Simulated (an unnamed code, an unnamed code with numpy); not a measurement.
# MgCdTe2: doping and the phonons, part 3 of 3

Wanted: phonon shifts of MgCdTe2 against carrier density. The cell was relaxed beforehand at this level; its volume lies 2.3 % under that of the starting entry.

unnamed code; DFT PBEsol, scalar-relativistic, plane waves, PAW.

So far. Step 9 (Self-consistent run, charge 0 e/cell): At this level the gap is 1.28 eV on the k-mesh of the self-consistent run, which can miss the band edges. The relaxed cell has a = 4.576, c = 22.338 Å (conventional setting).

### Step 14. Phonons, charge 0.16 e/cell

Input file input.yaml:

```yaml
crystal:
  lattice:
    - [2.2879483551, 1.320947764, 7.4459174526]
    - [-2.2879483551, 1.320947764, 7.4459174526]
    - [0.0, -2.6418950321, 7.4459175405]
  atoms:
    - { symbol: Mg, position: [0.4992490688, 0.4992490688, 0.4992490688] }
    - { symbol: Cd, position: [0.0003763707, 0.0003763707, 0.0003763707] }
    - { symbol: Te, position: [0.1261787882, 0.1261787882, 0.1261787882] }
    - { symbol: Te, position: [0.6241947723, 0.6241947723, 0.6241947723] }
total_charge: 0.16
kpoints:
  mp_grid: { grid: [9, 9, 9] }
hamiltonian:
  xc: pbesol
scf:
  occupations: { method: fermi_dirac, width: 0.1 }
  n_extra_bands: 10
output:
  eigenvalues: true
phonons:
  method: dfpt
```

The run is started by

```sh
dft run input.yaml --threads 4 --pin off --max-ram 8192MiB --backend cpu --events-out ev --progress --plain --runs-dir out
```

Numbers of over 12 decimals in the logs are rounded to 6 here.

Log:

```text
[...]
Crystal: 4 atoms, lattice volume = 135.021 Å³
Basis set: ecut = 420 eV, 2683 PW (Γ), exchange–correlation on 108×108×108 points (8 copies of the dense FFT grid, shifted against one another)
Bands: 41, of which v1, the nominal top of the filled ones, is band 31 counted from 1 (30 counted from 0)
Symmetry: 6 space group operations
k-points: 205 of 729 (irreducible under 2 space group operations, time reversal used)
[...]
k-point 1: bands = [... 27 lower, 5.0466, 5.0599, 5.6654, 5.6844, 7.8550, 8.9566, 10.5370, 10.8344, ... 6 higher]
  k-point 2: bands = [... 27 lower, 4.0308, 4.8687, 5.3240, 5.3683, 8.6811, 9.4612, 10.2101, 10.9594, ... 6 higher]
  k-point 204: bands = [... 27 lower, 4.8457, 5.1149, 5.2710, 5.5618, 8.5393, 9.3395, 10.3786, 11.0017, ... 6 higher]
[...]
ASR residual: 2.662e-5 → 0.000e0 eV/Å²; symmetrization residual: 3.069e-5 eV/Å²
  ASR residual per site (eV/Å²): 2.05e-5 2.66e-5 1.70e-5 2.47e-5
[...]
[key lines of the parts left out:]
SCF converged after 10 iterations
Free energy (F): -23902.485283 eV
Fermi energy:    5.699380 eV
```

Run time: 3.8 min. Hardware: 4 threads of AMD EPYC 9R14 (Zen 4), shared host; peak memory 3.3 GiB.

### Step 15. Ground state, charge 0.4 e/cell

input.yaml, as its differences from that of step 14:

```diff
@@ -10,3 +10,3 @@
     - { symbol: Te, position: [0.6241947723, 0.6241947723, 0.6241947723] }
-total_charge: 0.16
+total_charge: 0.4
 kpoints:
@@ -19,4 +19,5 @@
 output:
+  forces: true
+  stress: true
   eigenvalues: true
-phonons:
-  method: dfpt
+  populations: true
```

Log:

```text
[...]
Crystal: 4 atoms, lattice volume = 135.021 Å³
Basis set: ecut = 420 eV, 2683 PW (Γ), FFT grids on a1−a3, a2−a3, a3, exchange–correlation on 64×64×108 points (8 copies of the dense FFT grid, shifted against one another)
Bands: 41, of which v1, the nominal top of the filled ones, is band 31 counted from 1 (30 counted from 0)
Symmetry: 6 space group operations
[...]
k-point 2: bands = [... 27 lower, 4.0436, 4.8576, 5.2845, 5.3350, 8.6667, 9.5167, 10.2447, 10.9948, ... 6 higher]
  k-point 84: bands = [... 27 lower, 4.8415, 5.1123, 5.2312, 5.5058, 8.5162, 9.3980, 10.4033, 11.0374, ... 6 higher]
--- Löwdin populations: 4 sites ---
  site symbol       q [e]
     0     Mg      8.6706
     1     Cd     18.8424
     2     Te     16.9608
     3     Te     16.7901
  spilling = 0.005458 (of n_electrons = 61.600000)
[key lines of the parts left out:]
SCF converged after 8 iterations
Free energy (F): -23903.825287 eV
Fermi energy:    5.486924 eV
P = ⅓ Tr σ = 0.0316 GPa (0.316 kbar)
```

The job ended after 7.3 s (4 threads; peak memory 0.74 GiB; 28 s of CPU time).

### Step 16. Phonons, charge 0.4 e/cell

input.yaml, as its differences from that of step 15:

```diff
@@ -19,5 +19,4 @@
 output:
-  forces: true
-  stress: true
   eigenvalues: true
-  populations: true
+phonons:
+  method: dfpt
```

Log:

```text
[...]
Crystal: 4 atoms, lattice volume = 135.021 Å³
Basis set: ecut = 420 eV, 2683 PW (Γ), exchange–correlation on 108×108×108 points (8 copies of the dense FFT grid, shifted against one another)
Bands: 41, of which v1, the nominal top of the filled ones, is band 31 counted from 1 (30 counted from 0)
Symmetry: 6 space group operations
k-points: 205 of 729 (irreducible under 2 space group operations, time reversal used)
[...]
k-point 1: bands = [... 27 lower, 5.0345, 5.0364, 5.6163, 5.6459, 7.8421, 9.0021, 10.5582, 10.8919, ... 6 higher]
  k-point 2: bands = [... 27 lower, 4.0436, 4.8576, 5.2844, 5.3350, 8.6667, 9.5168, 10.2447, 10.9949, ... 6 higher]
  k-point 204: bands = [... 27 lower, 4.8415, 5.1123, 5.2312, 5.5058, 8.5162, 9.3980, 10.4033, 11.0374, ... 6 higher]
[...]
ASR residual: 5.570e-5 → 0.000e0 eV/Å²; symmetrization residual: 2.910e-5 eV/Å²
  ASR residual per site (eV/Å²): 9.10e-6 4.83e-6 9.60e-6 5.57e-5
[...]
[key lines of the parts left out:]
SCF converged after 11 iterations
Free energy (F): -23903.825287 eV
Fermi energy:    5.486911 eV
```

Wall time 3.8 min (4 threads); peak memory 3.3 GiB; 14 min of CPU time.

### Step 17. The series

This step: DFT PBEsol, scalar-relativistic, plane waves, PAW (unnamed code with numpy post-processing).

At the cell of the ground state; adiabatic phonons, no LO-TO term. Series, by row:

| cell charge x on a uniform background (positive: holes) (e/cell) | carriers (cm^-3) | pressure change (GPa) | gap between the band sets (eV) | Fermi level - valence top (eV) | largest force component (eV/Å) | highest Γ mode (cm⁻¹) | lowest optical Γ mode (cm⁻¹) | lowest mode off Γ (cm⁻¹) |
| --- | --- | --- | --- | --- | --- | --- | --- | --- |
| -0.4 | 2.96e21 | 0.962 | 1.211 | 2.502 | 0.183 | 234.5 | 20.8 | - |
| -0.16 | 1.19e21 | 0.508 | 1.249 | 2.306 | 0.0952 | 242.5 | 28.1 | - |
| -0.04 | 2.96e20 | 0.163 | 1.271 | 1.988 | 0.032 | 247.3 | 31.2 | - |
| 0 | 0 | 0 | 1.279 | - | 2.00e-4 | 248.2 | 31.9 | - |
| 0.04 | 2.96e20 | -0.006 | 1.292 | 0.0589 | 0.0234 | 246.2 | 31.9 | - |
| 0.16 | 1.19e21 | -0.011 | 1.323 | -0.1177 | 0.073 | 239.6 | 31.3 | - |
| 0.4 | 2.96e21 | 0.032 | 1.378 | -0.2769 | 0.1335 | 230.7 | 29.4 | - |

The frequency by cell charge x on a uniform background (positive: holes):

| cell charge x on a uniform background (positive: holes) (e/cell) | highest Γ mode (cm⁻¹) | lowest optical Γ mode (cm⁻¹) |
| --- | --- | --- |
| -0.400 | 234 | 20.8 |
| -0.160 | 242 | 28.1 |
| -0.040 | 247 | 31.2 |
| 0.000 | 248 | 31.9 |
| 0.040 | 246 | 31.9 |
| 0.160 | 240 | 31.3 |
| 0.400 | 231 | 29.4 |

### Step 18. Outcome

- cell charge x on a uniform background (positive: holes) (e/cell), first and last: -0.4 and 0.4
- pressure change (GPa), first and last: 0.962 and 0.032
- gap between the band sets (eV), first and last: 1.211 and 1.378
- Fermi level - valence top (eV), first and last: 2.502 and -0.2769
- largest force component (eV/Å), first and last: 0.183 and 0.1335
- highest Γ mode (cm⁻¹), first and last: 234.5 and 230.7
- lowest optical Γ mode (cm⁻¹), first and last: 20.8 and 29.4

**Reading.** With electrons at 3.0e21 cm⁻³ the highest zone-centre frequency falls by 5.5 %. With holes at 3.0e21 cm⁻³ the highest zone-centre frequency falls by 7.1 %. The highest zone-centre frequency goes from 248 to 231 cm⁻¹ at the last point. Frequencies are ranked by size, not followed by pattern, so where modes cross a single mode can soften far more than these figures show. In the members of the series only the zone centre was solved for the phonons. The ions stay at the places of the neutral crystal. The added charge is neutralised by a uniform background, so no dopant atoms are present, and the pressure of such a cell depends on that convention. Spin–orbit coupling is left out, which can shift and split bands of the heavier elements.

[Launcher and loader lines and one remark on files are left out of these logs.]

[Logs are printed without paths, hosts, clocks, repeated set-up lines and the standing remarks that a program may print on its own settings, such as how far it seeks lower states.]

[Hosts, paths, dates, database ids (printed as entryN), source tags and the programs' standing remarks are cut or masked in the printed files.]
